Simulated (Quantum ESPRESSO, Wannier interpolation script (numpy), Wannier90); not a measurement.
# SiNi: intrinsic spin Hall effect, part 2 of 2

Aim: the intrinsic spin Hall conductivity of SiNi and its change with filling.

Quantum ESPRESSO and Wannier90; PBE, plane waves, spinors with spin–orbit coupling; Wannier interpolation.

So far. Step 2 (SCF on spinors): The run, held to time reversal, converged; its Fermi energy lies at 14.94 eV on this program's zero.

**7. Check of the interpolation**

Level of this step: PBE plane-wave DFT on spinors with spin-orbit coupling, PseudoDojo norm-conserving fully relativistic potentials; Wannier interpolation (Wannier90).

Before any sum the model is held against the path.

File w.win:

```
(the same file with)
geninterp = true
```

Started as:

```bash
$ OMP_NUM_THREADS=1 postw90.x w > geninterp.out
```

What it wrote:

```text
[excerpt: banners, tables of k-points and intermediate centres left out]
                                    SYSTEM
                                    ------
                              Lattice Vectors (Ang)
                    a_1     5.173100   0.000000   0.000000
                    a_2     0.000000   3.338100   0.000000
                    a_3     0.000000   0.000000   5.604900
                   Unit Cell Volume:      96.78724  (Ang^3)
                        Reciprocal-Space Vectors (Ang^-1)
                    b_1     1.214588   0.000000   0.000000
                    b_2     0.000000   1.882264   0.000000
                    b_3     0.000000   0.000000   1.121016
 *----------------------------------------------------------------------------*
 |   Site       Fractional Coordinate          Cartesian Coordinate (Ang)     |
 +----------------------------------------------------------------------------+
 | si   1   0.32128   0.75000   0.08250   |    1.66201   2.50357   0.46240    |
 | si   2   0.17872   0.25000   0.58250   |    0.92454   0.83452   3.26485    |
 | si   3   0.82128   0.75000   0.41750   |    4.24856   2.50357   2.34005    |
 | si   4   0.67872   0.25000   0.91750   |    3.51109   0.83452   5.14250    |
 | ni   1   0.00779   0.25000   0.18752   |    0.04030   0.83452   1.05103    |
 | ni   2   0.49221   0.75000   0.68752   |    2.54625   2.50357   3.85348    |
 | ni   3   0.50779   0.25000   0.31248   |    2.62685   0.83452   1.75142    |
 | ni   4   0.99221   0.75000   0.81248   |    5.13280   2.50357   4.55387    |
 *----------------------------------------------------------------------------*
 *-------------------------------- POSTW90 -----------------------------------*
 |  Number of Wannier Functions               :               104             |
[... cut ...]
 *----------------------------------------------------------------------------*
 *------------------------Generic Band Interpolation--------------------------*
 |  Compute Properties at given k-points      :                 T             |
 |  Calculate band gradients                  :                 F             |
 |  Write data into a single file             :                 T             |
 *----------------------------------------------------------------------------*
 *---------------------------------- K-MESH ----------------------------------*
 +----------------------------------------------------------------------------+
 |                    Distance to Nearest-Neighbour Shells                    |
 |                    ------------------------------------                    |
 |          Shell             Distance (Ang^-1)          Multiplicity         |
 |          -----             -----------------          ------------         |
 +----------------------------------------------------------------------------+
 | The b-vectors are chosen automatically                                     |
 | The following shells are used:                       1,  2,  3             |
 +----------------------------------------------------------------------------+
 |                        Shell   # Nearest-Neighbours                        |
 |                        -----   --------------------                        |
 |                          1               2                                 |
 |                          2               2                                 |
 |                          3               2                                 |
 +----------------------------------------------------------------------------+
 | Completeness relation is fully satisfied [Eq. (B1), PRB 56, 12847 (1997)]  |
 +----------------------------------------------------------------------------+
 |                  b_k Vectors (Ang^-1) and Weights (Ang^2)                  |
 |                  ----------------------------------------                  |
 |            No.         b_k(x)      b_k(y)      b_k(z)        w_b           |
 |            ---        --------------------------------     --------        |
 +----------------------------------------------------------------------------+
 |                           b_k Directions (Ang^-1)                          |
 |                           -----------------------                          |
 |            No.           x           y           z                         |
 |            ---        --------------------------------                     |
 +----------------------------------------------------------------------------+
 Reading restart information from file w.chk :
 written on   at 02:49:24 ... done
 *---------------------------------------------------------------------------*
 |                      Generic Band Interpolation routines                  |
 *---------------------------------------------------------------------------*
 |                                All done.                                  |
 *---------------------------------------------------------------------------*
 *===========================================================================*
 *===========================================================================*
 All done: postw90 exiting
[key lines of the parts left out:]
|  Fermi energy (eV)                         :             0.000             |
```

Wannier model against the run's bands. The electronic bands at the labelled points (eV, zero at the Fermi level; # counts the bands kept):

```csv
point,#45,#46,#47,#48,#49,#50,#51,#52
Γ,-1.01,-1.01,-0.98,-0.98,0.54,0.54,1.22,1.22
halfway,-0.68,-0.68,-0.32,-0.32,1.86,1.86,2.47,2.47
X,0.94,0.94,0.94,0.94,1.44,1.44,1.44,1.44
halfway,-0.94,-0.94,-0.93,-0.93,1.47,1.47,1.47,1.47
S,-1.68,-1.68,-1.68,-1.68,0.49,0.49,0.49,0.49
halfway,-1.68,-1.68,-1.68,-1.68,0.03,0.03,0.03,0.03
Y,-1.44,-1.44,-1.44,-1.44,-0.61,-0.61,-0.61,-0.61
halfway,-1.06,-1.06,-0.74,-0.74,0.32,0.32,0.51,0.51
Γ,-1.01,-1.01,-0.98,-0.98,0.54,0.54,1.22,1.22
halfway,-0.95,-0.95,-0.25,-0.25,0.89,0.89,2.36,2.36
Z,-0.31,-0.31,-0.31,-0.31,0.96,0.96,0.96,0.96
```

The same for DFT:

| point | #45 | #46 | #47 | #48 | #49 | #50 | #51 | #52 |
| --- | --- | --- | --- | --- | --- | --- | --- | --- |
| Γ | -1.01 | -1.01 | -0.98 | -0.98 | 0.54 | 0.54 | 1.22 | 1.22 |
| X | 0.92 | 0.92 | 0.92 | 0.92 | 1.16 | 1.16 | 1.16 | 1.16 |
| S | -1.68 | -1.68 | -1.68 | -1.68 | 0.48 | 0.48 | 0.48 | 0.48 |
| Y | -1.44 | -1.44 | -1.44 | -1.44 | -0.61 | -0.61 | -0.61 | -0.61 |
| Γ | -1.01 | -1.01 | -0.98 | -0.98 | 0.54 | 0.54 | 1.22 | 1.22 |
| Z | -0.28 | -0.28 | -0.28 | -0.28 | 1.03 | 1.03 | 1.03 | 1.03 |

Read from the output:

| Quantity | Value |
| --- | --- |
| miss along the path near the Fermi energy, r.m.s. | 0.0541 eV |
| miss along the path near the Fermi energy, largest | 0.2796 eV |

**8. Interpolation on dense meshes**

Now the model is summed over the zone. Several meshes show the convergence; the finer ones use the symmetry of the state to skip equivalent points.

A script takes Wannier90's subspace and gauge as they are, with no iterations of its own, and reads the exact spin matrices. Pairs of states closer than 0.02 eV are damped in the spin and orbital sums (the key broadening serves the optics alone). Meshes are rounded to multiples of the Wannier mesh, and the results are averaged over the point group, which imposes its zeros and equalities. 

File berry.in:

```
seed = w
model = wannier90
reduce_mesh = true
fermi_energy = 14.93722
temperature = 300
threads = 8
electrons = 56
meshes = 9 12 9  18 24 18  24 32 24
outer_window = 1.69 52.84
frozen_window = 1.69 16.94
broadening = 0.1
```

Started as:

```bash
$ python berry.py berry.in
```

What it wrote:

```text
Wannier interpolation of Berry-phase quantities

 bands 210, functions 104, k-points 36 (3 4 3), neighbours 6
 states in the outer window: 200 to 208; frozen: 58 to 66
 subspace: Omega_I = 67.6424 A^2 [...]; least singular value of the projections 3.39e-01; [...]; share on the trial orbitals 0.9403
 total spread 125.5940 A^2
   n      centre (A)                     spread (A^2)
   1    1.6520    2.5036    0.4592     1.3473
   2    1.6520    2.5036    0.4592     1.3473
   3    1.5571    2.5036    0.7265     1.3195
   4    1.5571    2.5036    0.7265     1.3195
   5    1.9322    2.5036    0.4344     1.2963
   6    1.9322    2.5036    0.4344     1.2963
[...]
sums are averaged over 16 operations of the point group (8 with time reversal)
 Fermi level of the model for 56 electrons at 300 K: 14.9353 eV (-2 meV from the typed one)
 model ready

 anomalous Hall conductivity at the Fermi level (S/cm)
   mesh            T = 0: yz          zx          xy    |  T: yz          zx          xy   points summed
    9   12    9          0.0         0.0         0.0  |         0.0         0.0         0.0       972
   18   24   18          0.0         0.0         0.0  |         0.0         0.0         0.0      2304
   24   32   24          0.0         0.0         0.0  |         0.0         0.0         0.0      4500
 mesh 9 12 9: spin Hall z:xy x:yz y:zx      17.4      40.3      26.1; orbital     487.8     954.2    1274.6; Nernst   0.000   0.000   0.000
 mesh 18 24 18: spin Hall z:xy x:yz y:zx     -54.9      59.7      47.5; orbital     164.7     973.5    1106.3; Nernst   0.000   0.000   0.000
 mesh 24 32 24: spin Hall z:xy x:yz y:zx     -34.1      57.0      41.9; orbital     198.6     974.9    1104.8; Nernst   0.000   0.000   0.000
 largest part removed by the averaging on the shifted mesh 9 12 9 (noise of model and mesh): ahc 6, shc 11, ohc 508

 at the Fermi level, T = 300 K: states below 55.995, density of states 2.109 /eV a cell
[...]
plasma energies xx yy zz (eV):    6.021    5.400    4.637
[...]
spin Hall conductivity ((hbar/e) S/cm); rows current, columns field
   x         0.0        0.0        0.0
             0.0        0.0       57.0
             0.0      -60.4        0.0
   y         0.0        0.0      -48.6
             0.0        0.0        0.0
            41.9        0.0        0.0
   z         0.0      -34.1        0.0
            31.4        0.0        0.0
             0.0        0.0        0.0
 orbital (atom-centred) Hall conductivity ((hbar/e) S/cm); rows current, columns field
   x         0.0        0.0        0.0
             0.0        0.0      974.9
             0.0    -1275.5        0.0
   y         0.0        0.0    -1306.6
             0.0        0.0        0.0
          1104.8        0.0        0.0
   z         0.0      198.6        0.0
          -589.7        0.0        0.0
             0.0        0.0        0.0
[...]
done
```

The model misses the run's bands near the Fermi energy by more than 50 meV r.m.s. or 400 meV, so its sums are not taken as properties.

This step gave:

| Item | Value |
| --- | --- |
| least singular value of the projections | 0.3391 |
| miss along the path near the Fermi energy, r.m.s. | 0.0541 eV |
| miss along the path near the Fermi energy, largest | 0.2796 eV |

**9. Spin Hall conductivity by postw90**

postw90 gives one component by its own formula, as a check of size and sign.

File w.win:

```
(the same file with)
berry = true
berry_task = shc
shc_method = qiao
berry_kmesh = 9 12 9
shc_alpha = 1
shc_beta = 2
shc_gamma = 3
kubo_adpt_smr = false
kubo_smr_fixed_en_width = 0.05
fermi_energy_min = 13.9372
fermi_energy_max = 15.9372
fermi_energy_step = 0.1
```

Started as:

```bash
$ OMP_NUM_THREADS=1 mpirun -n 8 postw90.x w > shc.out
```

What it wrote:

```text
[excerpt: banners, tables of k-points and intermediate centres left out]
                                    SYSTEM
                                    ------
                              Lattice Vectors (Ang)
                    a_1     5.173100   0.000000   0.000000
                    a_2     0.000000   3.338100   0.000000
                    a_3     0.000000   0.000000   5.604900
                   Unit Cell Volume:      96.78724  (Ang^3)
                        Reciprocal-Space Vectors (Ang^-1)
                    b_1     1.214588   0.000000   0.000000
                    b_2     0.000000   1.882264   0.000000
                    b_3     0.000000   0.000000   1.121016
 *----------------------------------------------------------------------------*
 |   Site       Fractional Coordinate          Cartesian Coordinate (Ang)     |
 +----------------------------------------------------------------------------+
 | si   1   0.32128   0.75000   0.08250   |    1.66201   2.50357   0.46240    |
 | si   2   0.17872   0.25000   0.58250   |    0.92454   0.83452   3.26485    |
 | si   3   0.82128   0.75000   0.41750   |    4.24856   2.50357   2.34005    |
 | si   4   0.67872   0.25000   0.91750   |    3.51109   0.83452   5.14250    |
 | ni   1   0.00779   0.25000   0.18752   |    0.04030   0.83452   1.05103    |
 | ni   2   0.49221   0.75000   0.68752   |    2.54625   2.50357   3.85348    |
 | ni   3   0.50779   0.25000   0.31248   |    2.62685   0.83452   1.75142    |
 | ni   4   0.99221   0.75000   0.81248   |    5.13280   2.50357   4.55387    |
 *----------------------------------------------------------------------------*
 *-------------------------------- POSTW90 -----------------------------------*
 |  Number of Wannier Functions               :               104             |
[... cut ...]
 +----------------------------------------------------------------------------+
 | Completeness relation is fully satisfied [Eq. (B1), PRB 56, 12847 (1997)]  |
 +----------------------------------------------------------------------------+
 |                  b_k Vectors (Ang^-1) and Weights (Ang^2)                  |
 |                  ----------------------------------------                  |
 |            No.         b_k(x)      b_k(y)      b_k(z)        w_b           |
 |            ---        --------------------------------     --------        |
 +----------------------------------------------------------------------------+
 |                           b_k Directions (Ang^-1)                          |
 |                           -----------------------                          |
 |            No.           x           y           z                         |
 |            ---        --------------------------------                     |
 +----------------------------------------------------------------------------+
 Reading restart information from file w.chk :
 written on   at 02:49:24 ... done
 Reading overlaps from w.mmn in get_AA_R
 Reading spin matrices from w.spn in get_SS_R : Created
 Reading spin matrices from w.spn in get_SHC_R : Created
 Reading overlaps from w.mmn in get_SHC_R
 Properties calculated in module  b e r r y
   * Spin Hall Conductivity
     Qiao's SHC (Phys.Rev.B 98.214402)
     Fermi energy scan
 Calculation started
 Interpolation grid: 9 12 9
 Using fixed smearing
       fixed smearing width    0.050 eV
 Output data files related to Spin Hall conductivity:
   * w-shc-fermiscan.dat
 All done: postw90 exiting
[key lines of the parts left out:]
|  Fermi energy     :      21 steps from   13.937 to   15.937 eV             |
```

T = 0 K, mesh [9, 12, 9]. The spin Hall conductivity, z:xy by shift of the Fermi energy, zero at the Fermi energy typed for the model:

```csv
shift of the Fermi energy (eV),"spin Hall conductivity, z:xy ((hbar/e) S/cm)"
-1.000,-14.9
-0.900,-17.7
-0.800,-30.8
-0.700,-55.5
-0.600,-30.5
-0.500,-171
-0.400,-30
-0.300,-8.4
-0.200,-35
-0.100,-18.9
0.000,4.4
0.100,-97.7
0.200,27.1
0.300,30.2
0.400,105
0.500,43.6
0.600,24.8
0.700,24.8
0.800,-25.1
0.900,-32.7
1.000,-82.1
```

The scan is centred on the Fermi energy typed for the model. At zero temperature and on this coarse mesh it is a rough check.

**10. Summary of results**

```
Hall conductivities : none obtained
```

What this shows: No Hall value is taken from this chain: the model missed its limits, as told above.

[Logs and program files are shortened in this print: banners, set-up blocks, solver, clock and traceback lines can be left out without a mark of their own.]

[Logs are printed without paths, hosts, clocks, repeated set-up lines and the standing remarks that a program may print on its own settings, such as how far it seeks lower states.]

[Hosts, paths, dates, database ids (printed as entryN), source tags and the programs' standing remarks are cut or masked in the printed files.]

[Where a cell is said to come from a database of computed structures, the database is the Materials Project.]

[Lattice constants of own cells that a recipe calls measured were typed without a cited source.]

[This study's Quantum ESPRESSO runs used version 7.5.]
